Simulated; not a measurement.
# EuNi2As2: parallel and opposed starts, part 2 of 2

Wanted: the moments of EuNi2As2 and the energy of each order that was tried.

Plane-wave spin-polarised DFT; first run at PBEsol with U = 6 eV on Eu f; each input names its own settings.

So far. Step 3 (Run 2 (ferri ++−)): The run ends ferromagnetic, with moments up to 6.89 μB; some typed moments fell under 0.15 μB. Step 4 (Start 3: antiferro q=(1/2,1/2,1/2) +−+−−+): The run ends antiferromagnetic, with moments up to 6.89 μB; some typed moments fell under 0.15 μB, 0.524 meV an atom below the first run in free energy.

**5. Order 4, typed as antiferro q=(0,0,1/2) +−+−−+**

Level of this step: PBEsol with U = 6 eV on Eu f; plane-wave spin-polarised DFT, collinear, default PAW files, self-consistent single point.

This order needs a doubled cell of 10 atoms.

This run holds the same structure in another cell (a 11.660 → 5.830 Å, b 10.127 → 5.830 Å, c 4.087 → 11.660 Å, α 90.0 → 139.0°, β 69.5 → 139.0°, γ 29.7 → 59.4°).

File input.yaml:

```yaml
crystal:
  lattice:
    - [-2.0437191904, 2.0437191904, 5.0633895075]
    - [2.0437191904, -2.0437191904, 5.0633895075]
    - [4.0874383808, 4.0874383808, -10.126779015]
  atoms:
    - { symbol: Eu, position: [0.0, 0.0, 0.0], spin: 7.0 }
    - { symbol: Eu, position: [0.0, 0.0, 0.5], spin: -7.0 }
    - { symbol: Ni, position: [0.75, 0.25, 0.25], spin: 1.0 }
    - { symbol: Ni, position: [0.75, 0.25, 0.75], spin: -1.0 }
    - { symbol: Ni, position: [0.25, 0.75, 0.25], spin: -1.0 }
    - { symbol: Ni, position: [0.25, 0.75, 0.75], spin: 1.0 }
    - { symbol: As, position: [0.63540339, 0.63540339, 0.0] }
    - { symbol: As, position: [0.63540339, 0.63540339, 0.5] }
    - { symbol: As, position: [0.36459661, 0.36459661, 0.0] }
    - { symbol: As, position: [0.36459661, 0.36459661, 0.5] }
magnetization:
  spin_polarized: true
kpoints:
  mp_grid: { grid: [16, 16, 8] }
hamiltonian:
  xc: pbesol
  hubbard:
    sites: [{ species: Eu, l: f, u_eff: 6.0 }]
    projectors: ortho-atomic
scf:
  occupations: { method: fermi_dirac, width: 0.05 }
  lower_state_search: "off"
checkpoint:
  write: ground.run
  compress: false
  write_wavefunctions: false
  write_every: 100000
```

Launch:

```console
dft run input.yaml --threads 4 --pin off --max-ram 8192MiB --backend cpu --events-out ev --progress --plain --runs-dir out
```

Output:

```text
basis.fft_grid_basis auto: the FFT boxes are laid along the combinations [[1, 1, 1], [0, 1, 0], [-1, 1, 0]] of the cell's own vectors, 5.781, 5.830 and 5.781 Å long. The dense box has 40×40×40 points. Along the cell's own vectors, as sized, it would have 40×40×80, 2.00 times as many. basis.fft_grid_basis: typed keeps the cell's own vectors: state it where this run's energies or levels are differenced outside the engine with another run's, or held beside a run that keeps those vectors.
Engine: dft, aarch64-unknown-linux-gnu
Pseudopotentials: kind: paw
[...]
with nothing else changed it takes a maximum of at least 10.18 GiB, with nothing to spare, and 11.20 GiB leaves up to a tenth: --max-ram 11.20GiB where that set the maximum, else more of the term that did, and with no share typed, where 11.20 GiB is over 0.88 of the host's memory or its container's limit, a share of 0.88 or more that holds the maximum too (--max-ram-frac F), where one does; The budget is ten eleventh [...]
```

Wall time 13 s (4 threads of Arm Neoverse V2, shared host); peak memory 3.6 GiB.

The program refused the input before any cycle.

The program's message: “Error: memory limit exceeded: the `cold-start seed` phase needs 10.17 GiB against the run's memory maximum of 8.00 GiB; largest carriers: wavefunctions 6.41 GiB, hubbard atomic tables 3.18 GiB, unmode …”

The program's reason: memory limit exceeded: the `cold-start seed` phase needs 10.17 GiB against the run's memory maximum of 8.00 GiB.

**6. Start 5: antiferro q=(0,1/2,0) +−−++−**

The cell is doubled to 10 atoms to hold this order.

This run holds the same structure in another cell (a 11.660 → 5.830 Å, b 10.127 → 11.660 Å, c 4.087 → 5.830 Å, α 90.0 → 139.0°, β 69.5 → 139.0°, γ 29.7 → 59.4°).

input.yaml, the sections that differ from step 5:

```yaml
crystal:
  lattice:
    - [-2.0437191904, 2.0437191904, 5.0633895075]
    - [4.0874383808, -4.0874383808, 10.126779015]
    - [2.0437191904, 2.0437191904, -5.0633895075]
  atoms:
    - { symbol: Eu, position: [0.0, 0.0, 0.0], spin: 7.0 }
    - { symbol: Eu, position: [0.0, 0.5, 0.0], spin: -7.0 }
    - { symbol: Ni, position: [0.75, 0.125, 0.5], spin: -1.0 }
    - { symbol: Ni, position: [0.75, 0.625, 0.5], spin: 1.0 }
    - { symbol: Ni, position: [0.25, 0.375, 0.5], spin: 1.0 }
    - { symbol: Ni, position: [0.25, 0.875, 0.5], spin: -1.0 }
    - { symbol: As, position: [0.63540339, 0.317701695, 0.0] }
    - { symbol: As, position: [0.63540339, 0.817701695, 0.0] }
    - { symbol: As, position: [0.36459661, 0.182298305, 0.0] }
    - { symbol: As, position: [0.36459661, 0.682298305, 0.0] }
kpoints:
  mp_grid: { grid: [16, 8, 16] }
# magnetization, hamiltonian, scf, checkpoint: as in step 5
```

Output:

```text
basis.fft_grid_basis auto: the FFT boxes are laid along the combinations [[1, 0, 1], [0, 1, 2], [0, 0, 1]] of the cell's own vectors, 4.087, 8.175 and 5.830 Å long. The dense box has 30×60×40 points. Along the cell's own vectors, as sized, it would have 40×80×40, 1.78 times as many. Of the 4 symmetry operations that the crystal satisfies within crystal.symmetry.tolerance (time reversal apart; of a slab, those that ke [...]
Engine: dft, aarch64-unknown-linux-gnu
Pseudopotentials: kind: paw
[...]
with nothing else changed it takes a maximum of at least 9.65 GiB, with nothing to spare, and 10.61 GiB leaves up to a tenth: --max-ram 10.61GiB where that set the maximum, else more of the term that did, and with no share typed, where 10.61 GiB is over 0.88 of the host's memory or its container's limit, a share of 0.88 or more that holds the maximum too (--max-ram-frac F), where one does; The budget is ten elevenths [...]
```

It took 12 s on 4 threads; peak memory 3.4 GiB.

The program refused the input before any cycle.

The program's message: “Error: memory limit exceeded: the `cold-start seed` phase needs 9.64 GiB against the run's memory maximum of 8.00 GiB; largest carriers: wavefunctions 6.06 GiB, hubbard atomic tables 3.00 GiB, unmodel …”

The program's reason: memory limit exceeded: the `cold-start seed` phase needs 9.64 GiB against the run's memory maximum of 8.00 GiB.

**7. The states side by side**

Lowest of the starts tried; no proof of the ground state; magnetic atoms are those with over 0.25 μB in the lowest state with moments; «order kept» is no where a typed moment turned over or fell under 0.15 μB. Ranking, by row:

```tsv
typed order	final state	order kept	energy over the lowest (meV an atom)	energy (meV a magnetic atom)	largest moment (μB)	net moment (μB a cell)	atoms
antiferro q=(1/2,1/2,1/2) +-+--+	antiferromagnetic	no	0	0	6.888	0	10
ferri ++-	ferromagnetic	no	0.524	2.62	6.887	7.028	5
ferro +++	ferromagnetic	no	0.524	2.62	6.887	7.027	5
```

**8. Summary of results**

- lowest state found: antiferromagnetic (typed antiferro q=(1/2,1/2,1/2) +−+−−+)
- largest site moment in that state: 6.89 μB
- net moment a cell in that state: 0 μB
- next state: ferromagnetic, 2.62 meV a magnetic atom higher

What this shows: Of the runs that finished, the antiferromagnetic state from the start «antiferro q=(1/2,1/2,1/2) +−+−−+» lies lowest, with moments up to 6.89 μB, 2.6 meV a magnetic atom below the next, a ferromagnetic state. Not in the ranking, since the run did not finish: «antiferro q=(0,0,1/2) +−+−−+» and «antiferro q=(0,1/2,0) +−−++−».

**Limits.** Only free energies at a smearing of 0.05 eV are compared; with states at the Fermi level the differences shift at zero width. Only 2 distinct end states were reached, which is no proof of the ground state: further patterns and wavevectors are not in the ranking. Computed site moments are spin alone, inside a sphere; measured ones hold the orbital part as well. The cell is a computed entry of a database, at its computed volume; whether it is the phase that this substance takes at low temperature was not checked, so the results belong to this structure alone. The program's own search for lower states was off in the run that this rests on. The 4f shell is half filled, so it carries no orbital moment to first order.

Calculation against experiment:

```
        quantity  measured  PBEsol with U = 6 eV on Eu f
moment (Eu) (μB)      6.75                 6.89 (+2.0 %)
```

Measured values from arxiv:1811.07343 (2018).

**Verdict.** The moment is off by +2.0 %. No cell relaxation is part of this session.

[Logs and program files are shortened in this print: banners, set-up blocks, solver, clock and traceback lines can be left out without a mark of their own.]

[Logs are printed without paths, hosts, clocks, repeated set-up lines and the standing remarks that a program may print on its own settings, such as how far it seeks lower states.]

[Hosts, paths, dates, database ids (printed as entryN), source tags and the programs' standing remarks are cut or masked in the printed files.]

[Where a cell is said to come from a database of computed structures, the database is the Materials Project.]
